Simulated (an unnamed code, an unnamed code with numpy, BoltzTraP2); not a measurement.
**AlN: polar coupling, polarons and model mobilities**

Wanted: Fröhlich constants, polaron energies and a first estimate of mobilities in AlN.

Program: the unnamed code. Level of theory: DFT LDA, scalar-relativistic, plane waves, PAW. Results are calculated unless marked as measured.

**What experiment says.**

For AlN, wurtzite (20 um thick crystal grown on sapphire by vapor phase epitaxy, 300 K), “Bond-bending modes and stability of tetrahedral semiconductors under high pressure: a puzzle of AlN” (2003, arxiv:cond-mat/0301045) gives, by Raman, backscattering, 514.5 nm: Raman mode (E2(low), bond-bending E2^1) 249 cm⁻¹; Raman mode (A1(TO)) 610 cm⁻¹; Raman mode (E2(high), E2^2) 657 cm⁻¹; Raman mode (E1(TO)) 669 cm⁻¹.

The database entry behind the starting cell differs from later determinations by our own check (inner coordinate u about 0.002 short), so it need not match the best structure at ambient conditions.

**1. Starting point**

It takes space group P6_3mc (No. 186, hexagonal). The conventional cell has a = 3.113 Å, b = 3.113 Å, c = 4.981 Å, α = 90.00°, β = 90.00°, γ = 120.00°. Nearest to Al lie 4 N at 1.89 Å. N has 4 Al at 1.89 Å nearest. Farther neighbours and most contacts between anions are not listed.

**2. The cell as tabulated**

The cell keeps its given size, so that the results do not carry the functional's error in volume. The ions relax in it.

Contents of input.yaml:

```yaml
crystal:
  lattice:
    - [3.113, 0.0, 0.0]
    - [-1.5565, 2.695937, 0.0]
    - [0.0, 0.0, 4.981]
  atoms:
    - { symbol: Al, position: [0.333333, 0.666667, 0.0] }
    - { symbol: Al, position: [0.666667, 0.333333, 0.5] }
    - { symbol: "N", position: [0.333333, 0.666667, 0.38] }
    - { symbol: "N", position: [0.666667, 0.333333, 0.88] }
kpoints:
  mp_grid: { grid: [9, 9, 6] }
hamiltonian:
  xc: lda
scf:
  occupations: { method: gaussian, width: 0.02 }
output:
  forces: true
  stress: true
  eigenvalues: true
  populations: true
  write_density: true
  write_potential: true
  elf: true
  volumetric_format: npy
relax:
  adjacent_minimum: "off"
  f_tol: 0.001
  max_steps: 60
```

Launch:

```bash
$ dft run input.yaml --threads 4 --pin off --max-ram 9216MiB --backend cpu --events-out ev --progress --plain --runs-dir out
```

Numbers of over 12 decimals in the logs are rounded to 6 here.

Output:

```text
[...]
atoms:
    - { symbol: Al, position: [0.333333, 0.666667, -0.000933049] }
    - { symbol: Al, position: [0.666667, 0.333333, 0.499067] }
    - { symbol: N, position: [0.333333, 0.666667, 0.380933] }
    - { symbol: N, position: [0.666667, 0.333333, 0.880933] }
--- Löwdin populations: 4 sites ---
  site symbol       q [e]
     0     Al      1.9326
     1     Al      1.9326
     2      N      6.0035
     3      N      6.0035
  spilling = 0.007985 (of n_electrons = 16.000000)
[key lines of the parts left out:]
SCF converged after 7 iterations
Free energy (F): -1779.699798 eV
Fermi energy:    8.957650 eV
P = ⅓ Tr σ = -4.6895 GPa (-46.895 kbar)
```

It took 2.6 s on 4 threads of Intel Xeon Platinum 8488C (Sapphire Rapids), shared host; peak memory 0.4 GiB; 8.6 s of CPU time.

Relaxation path:

```
step  energy less that of the first step (eV)  largest force component (eV/Å)
   1                                   0.0000                          0.1166
   2                                  -0.0005                          0.0864
   3                                  -0.0011                          0.0020
   4                                  -0.0011                          0.0020
   5                                  -0.0011                          0.0000
```

The run keeps the 12 symmetry operations that it works with, so distortions that break them were not tested.

This step gave:

- free energy: -1779.6998 eV
- pressure: -4.690 GPa
- energy per atom: -444.9249 eV
- volume per atom: 10.45 Å³
- VBM k: 0, 0, 0
- CBM k: 0, 0, 0
- gap on the ground-state mesh: 4.211 eV
- direct gap on the ground-state mesh: 4.211 eV

The relaxation ends 0.3 meV an atom lower, with a largest force component of 2.2e-5 eV/Å.

**3. Curvature at the band edges**

The curvature is taken from levels at small steps around each extremum, in 13 directions and at two step lengths.

Contents of input.yaml:

```yaml
crystal:
  lattice:
    - [3.1129999527, 0.0, 0.0]
    - [-1.5564999763, 2.695937041, 0.0]
    - [0.0, 0.0, 4.981]
  atoms:
    - { symbol: Al, position: [0.3333333333, 0.6666666667, -0.0009330494] }
    - { symbol: Al, position: [0.6666666667, 0.3333333333, 0.4990669506] }
    - { symbol: "N", position: [0.3333333333, 0.6666666667, 0.3809330494] }
    - { symbol: "N", position: [0.6666666667, 0.3333333333, 0.8809330494] }
kpoints:
  mp_grid: { grid: [9, 9, 6] }
hamiltonian:
  xc: lda
scf:
  occupations: { method: gaussian, width: 0.01 }
  n_extra_bands: 10
output:
  eigenvalues: true
  eigenstates:
    kpoints:
      - [0.0, 0.0, 0.0]
      - [0.003963595, -0.001981797, 0.0]
      - [0.0, 0.003432574, 0.0]
      - [0.0, 0.0, 0.006342006]
      - [0.002802685, 0.001025854, 0.0]
      - [0.002802685, -0.003828538, 0.0]
      - [0.002802685, -0.001401342, 0.004484476]
      - [0.002802685, -0.001401342, -0.004484476]
      [... 204 more points cut here ...]
checkpoint:
  read: start.run
  write: ck
  compress: false
  write_wavefunctions: false
  write_every: 100000
```

Output:

```text
[...]
Crystal: 4 atoms, lattice volume = 41.803 Å³
Basis set: ecut = 420 eV, 809 PW (Γ)
Bands: 18, of which v1, the nominal top of the filled ones, is band 8 counted from 1 (7 counted from 0)
Symmetry: 12 space group operations
[...]
k-points: 48 of 486 (time reversal used)
[...]
--- Band table (eV; the first three rows and the last of 48) ---
  k-point 0: bands = [... 4 lower, 5.9764, 6.6310, 6.6310, 6.8522, 11.0631, 13.3840, 17.3212, 17.7949, ... 6 higher]
  k-point 1: bands = [... 4 lower, 6.0183, 6.2543, 6.5844, 6.5844, 11.5458, 13.4571, 17.1440, 17.7652, ... 6 higher]
  k-point 2: bands = [... 4 lower, 6.1328, 6.1328, 6.4597, 6.4597, 12.4764, 13.5409, 16.8516, 17.8059, ... 6 higher]
  k-point 47: bands = [... 4 lower, 2.9548, 2.9548, 6.0510, 6.0510, 14.1383, 14.1383, 14.5513, 14.5513, ... 6 higher]
[key lines of the parts left out:]
SCF converged after 6 iterations
Free energy (F): -1779.699798 eV
Fermi energy:    8.957650 eV
```

Run time: 2.2 s. Hardware: 4 threads; peak memory 0.39 GiB; 7.9 s of CPU time.

This step gave:

* gap: 4.211 eV
* least direct gap at the extrema: 4.211 eV

Principal masses from central differences at 0.008 and 0.03 1/Å; none where several bands meet, where no mass tensor could be fitted or where the gap at the point is too small for a parabola. Band extrema:

```
      band          point      k1      k2      k3  valleys in the zone  degeneracy  E - E_VBM (eV)  direct gap there (eV)  m1 (m_e)  m2 (m_e)  m3 (m_e)  DOS mass of one valley (m_e)  conductivity mass (m_e)  non-parabolicity (1/eV)
conduction              Γ       0       0       0                    1           1           4.211                  4.211     0.299      0.31      0.31                         0.306                    0.306                        -
conduction  (0,-0.5,0.34)       0    -0.5  0.3353                    6           1           4.849                  5.936       0.4     0.441     0.816                         0.524                    0.501                        -
conduction              K  0.3333  0.3333       0                    2           1           4.916                  7.321     0.394     0.641     0.642                         0.545                     0.53                        -
   valence              Γ       0       0       0                    1           1               0                  4.211     0.233      2.44      2.44                          1.12                    0.588                        -
```

The refined gap is 4.211 eV, within a few meV of the value on the ground-state mesh.

**4. Linear response at Γ**

Polar scattering is set by the two dielectric constants and the longitudinal optical modes, which linear response at the zone centre gives.

input.yaml, the sections that differ from step 3:

```yaml
scf:
  occupations: { method: fixed }
output:
  eigenvalues: true
phonons:
  method: dfpt
  dielectric: true
  rigid_motions: translations
# crystal, kpoints, hamiltonian: as in step 3
# checkpoint: removed
```

Output:

```text
[...]
Crystal: 4 atoms, lattice volume = 41.803 Å³
Basis set: ecut = 420 eV, 809 PW (Γ), exchange–correlation on 48×48×72 points (8 copies of the dense FFT grid, shifted against one another)
Bands: 12, of which v1, the nominal top of the filled ones, is band 8 counted from 1 (7 counted from 0)
Symmetry: 12 space group operations
k-points: 140 of 486 (irreducible under 2 space group operations, time reversal used)
[...]
optical modes at Γ + LO–TO along q̂ = [1.0000, 0.0000, 0.0000]:
      ω (cm⁻¹)  modes    IR ((D/Å)²/amu)
[...]
optical modes at Γ + LO–TO along q̂ = [0.0000, 1.0000, 0.0000]:
      ω (cm⁻¹)  modes    IR ((D/Å)²/amu)
[...]
optical modes at Γ + LO–TO along q̂ = [0.0000, 0.0000, 1.0000]:
      ω (cm⁻¹)  modes    IR ((D/Å)²/amu)
[...]
641.14      2             0.0000
        654.92      2            64.0528
        711.44      1             0.0000
        869.82      1            36.1600
[key lines of the parts left out:]
SCF converged after 7 iterations
Free energy (F): -1779.699799 eV
Fermi energy:    6.852247 eV
```

Wall time 17 s (4 threads); peak memory 0.64 GiB; 63 s of CPU time.

Numbers from this step:

* point group: 6mm

ε∞:

```
4.44 0.00 0.00
0.00 4.44 0.00
0.00 0.00 4.66
```

ε₀ (ions relaxed, fixed cell):

```
8.25 0.00 0.00
0.00 8.25 0.00
0.00 0.00 9.78
```

Born charge (rows field, columns displacement) (e), principal values of the symmetric part by kind of site:

```
atom  atoms with these values    low  middle   high   mean
 Al1                        2   2.53    2.53   2.69   2.58
  N3                        2  -2.69   -2.53  -2.53  -2.58
```

In full for N3:

```
-2.53  0.00  0.00
 0.00 -2.53  0.00
 0.00  0.00 -2.69
```

Transverse modes. Infrared lines, with heights relative to the strongest:

```
position (cm⁻¹)  label  IR intensity ((D/A)^2/amu), degenerate modes summed, relative
            240     E2                                                            0.0
            541     B1                                                            0.0
            600     A1                                                             56
            641     E2                                                            0.0
            655     E1                                                            100
            711     B1                                                            0.0
```

No LO-TO term; unit eigenvectors of the mass-weighted matrix. Modes at Γ, with each element's share of the kinetic energy:

```
mode  frequency (cm⁻¹)  symmetry  Al %  N %
   1               0.0         -    66   34
   2               0.0         -    66   34
   3               0.0         -    66   34
   4             240.1        E2    71   29
   5             240.1        E2    71   29
   6             540.9        B1   100    0
   7             600.4        A1    34   66
   8             641.1        E2    29   71
   9             641.1        E2    29   71
  10             654.9        E1    34   66
  11             654.9        E1    34   66
  12             711.4        B1     0  100
```

Displacements in mode 4 (240.1 cm⁻¹), the largest set to 1:
```
Al1  0.00  1.00  0.00
Al2  0.00 -1.00  0.00
N3   0.00 -0.88  0.00
N4   0.00  0.88  0.00
```

Displacements in mode 10 (654.9 cm⁻¹), the largest set to 1:
```
Al1  0.04 -0.52  0.00
Al2  0.04 -0.52  0.00
N3  -0.08  1.00  0.00
N4  -0.08  1.00  0.00
```

The ions raise the dielectric constant from 4.51 to 8.76, as means over the axes. At Γ itself the modes leave out the LO-TO term; with it the longitudinal polar modes lie above their transverse partners.

**5. Polaron and mobility models**

The masses and dielectric data now enter closed formulas: Feynman's polaron for polar coupling.

This step: DFT LDA, scalar-relativistic, plane waves, PAW (unnamed code with numpy post-processing).

Numbers from this step:

| Property | Result |
| --- | --- |
| electron hydrogenic level | 54.3 meV, effective-mass donor or acceptor, conductivity mass and static constant |
| electron bohr radius | 15.1 Å |
| hole hydrogenic level | 104 meV, effective-mass donor or acceptor, conductivity mass and static constant |
| hole bohr radius | 7.89 Å |
| Fröhlich estimate of the gap shift | -211.6 meV, zero-point, weak-coupling estimate |
| Wannier exciton binding | 135, 35.7 meV, with eps_inf and with eps_static |

Isotropic Froehlich model, one effective LO mode; binding, v, w, mass and radius near 0 K, while the mobility takes v and w at 300 K. Polarons, by row:

```
 carrier  Froehlich alpha  alpha hw (meV)  Feynman binding energy (meV)     v     w  model mass v²/w² (band masses)  radius (Å)  Hellwarth mobility at 300 K (cm²/Vs)
electron            0.662            72.6                          73.6  3.02  2.86                            1.11        33.4                                   477
    hole             1.26             139                           142  3.09  2.78                            1.24        12.5                                   114
```

Polar modes alone. The electron mobility, Hellwarth polaron by temperature:

```
temperature (K)  electron mobility, Hellwarth polaron (cm²/Vs)
            100                                          8.7e5
            150                                          18100
            200                                           2820
            300                                            477
            400                                            206
            500                                            126
            700                                           73.1
```

Polar modes alone. Hole mobility, Hellwarth polaron against temperature:

```
temperature (K)  hole mobility, Hellwarth polaron (cm²/Vs)
            100                                      2.1e5
            150                                       4360
            200                                        677
            300                                        114
            400                                       49.2
            500                                       30.2
            700                                       17.6
```

Formulas: α = (e²/4πε₀ħ)(1/ε∞ − 1/ε₀)√(m/2ħω) with the density-of-states mass of one valley; Feynman's variational v and w at temperature (Ōsaka), with Hellwarth's mobility on the conductivity mass; acoustic rate ∝ D² kT g(E)/C; Brooks–Herring impurities; elastic rates added at each energy, and the polar term solved with its in-scattering on Rode's ladder of energies E ± ħω; hydrogenic level 13.6 eV · m/ε₀² on the conductivity mass.

The models took:

| Quantity | Value |
| --- | --- |
| masses from | DFT LDA, scalar-relativistic, plane waves, PAW  |
| coupling from | DFT LDA, scalar-relativistic, plane waves, PAW  |
| ε∞ | 4.513  |
| ε static | 8.759  |
| LO energy | 109.7 meV, effective (Hellwarth-Biaggio B) |
| electron DOS mass | 0.306 m_e, one valley and band |
| electron conductivity mass | 0.306 m_e |
| electron valleys or bands | 1  |
| hole DOS mass | 1.12 m_e, one valley and band |
| hole conductivity mass | 0.588 m_e |
| hole valleys or bands | 1  |

**6. Summary of results**

- electron polaron: α = 0.662, binding 73.6 meV, Hellwarth mobility (polar modes) 477 cm²/Vs at 300 K
- hole polaron: α = 1.26, binding 142 meV, Hellwarth mobility (polar modes) 114 cm²/Vs at 300 K
- electron hydrogenic level: 54.3 meV, effective-mass donor or acceptor, conductivity mass and static constant
- electron bohr radius: 15.1 Å
- hole hydrogenic level: 104 meV, effective-mass donor or acceptor, conductivity mass and static constant
- hole bohr radius: 7.89 Å
- Fröhlich estimate of the gap shift: -211.6 meV, zero-point, weak-coupling estimate
- Wannier exciton binding: 135, 35.7 meV, with eps_inf and with eps_static

In words: The electron couples weakly to the polar modes (α under 1), and a band picture holds. The hole couples with intermediate strength, and forms a large polaron of raised mass. No relaxation-time mobility is given for the electron: no elastic constants were obtained for the acoustic part. No relaxation-time mobility is given for the hole: no elastic constants were obtained for the acoustic part. The continuum model cannot tell whether a carrier traps itself on a few atoms, as holes do in many halides and oxides. The masses differ strongly by direction, which one averaged mobility hides. These are closed-form models on parabolic, isotropic bands, good for trends. They leave out intervalley, optical deformation and piezoelectric scattering, so where polar coupling is weak the mobilities can be several times too high, for holes up to ten times. Semilocal functionals usually give gaps that are too small, and light masses that are too light along with them. The cell is held at the given size, where this functional leaves a pressure of -4.7 GPa; gaps, masses and elastic constants belong to that cell. Heavy hole masses rest on level differences of a few meV, which the changing plane-wave count disturbs at this cutoff; they can be off by a quarter.

Computed beside measured:

| quantity | measured | LDA |
| --- | --- | --- |
| Raman mode, E2(low), bond-bending E2^1 (cm⁻¹) | 249 | 240 (-3.6 %) |
| Raman mode, A1(TO) (cm⁻¹) | 610 | 600 (-1.6 %) |
| Raman mode, E2(high), E2^2 (cm⁻¹) | 657 | 641 (-2.4 %) |
| Raman mode, E1(TO) (cm⁻¹) | 669 | 655 (-2.1 %) |

Measured values from arxiv:cond-mat/0301045 (2003).

**Verdict.** Measured modes were matched to the nearest mode of that symmetry; at LDA, 4 of them have a partner, and the computed frequencies miss them by 2.4 % on average (mean signed -2.4 %), which is good agreement. The grades are ours: good and fair within 3 and 7 % for the Raman mode. Zero-point motion and thermal motion (measured at up to 300 K) are not in the computed Raman mode.

[Launcher and loader lines and one remark on files are left out of these logs.]

[Logs are printed without paths, hosts, clocks, repeated set-up lines and the standing remarks that a program may print on its own settings, such as how far it seeks lower states.]

[Hosts, paths, dates, database ids (printed as entryN), source tags and the programs' standing remarks are cut or masked in the printed files.]
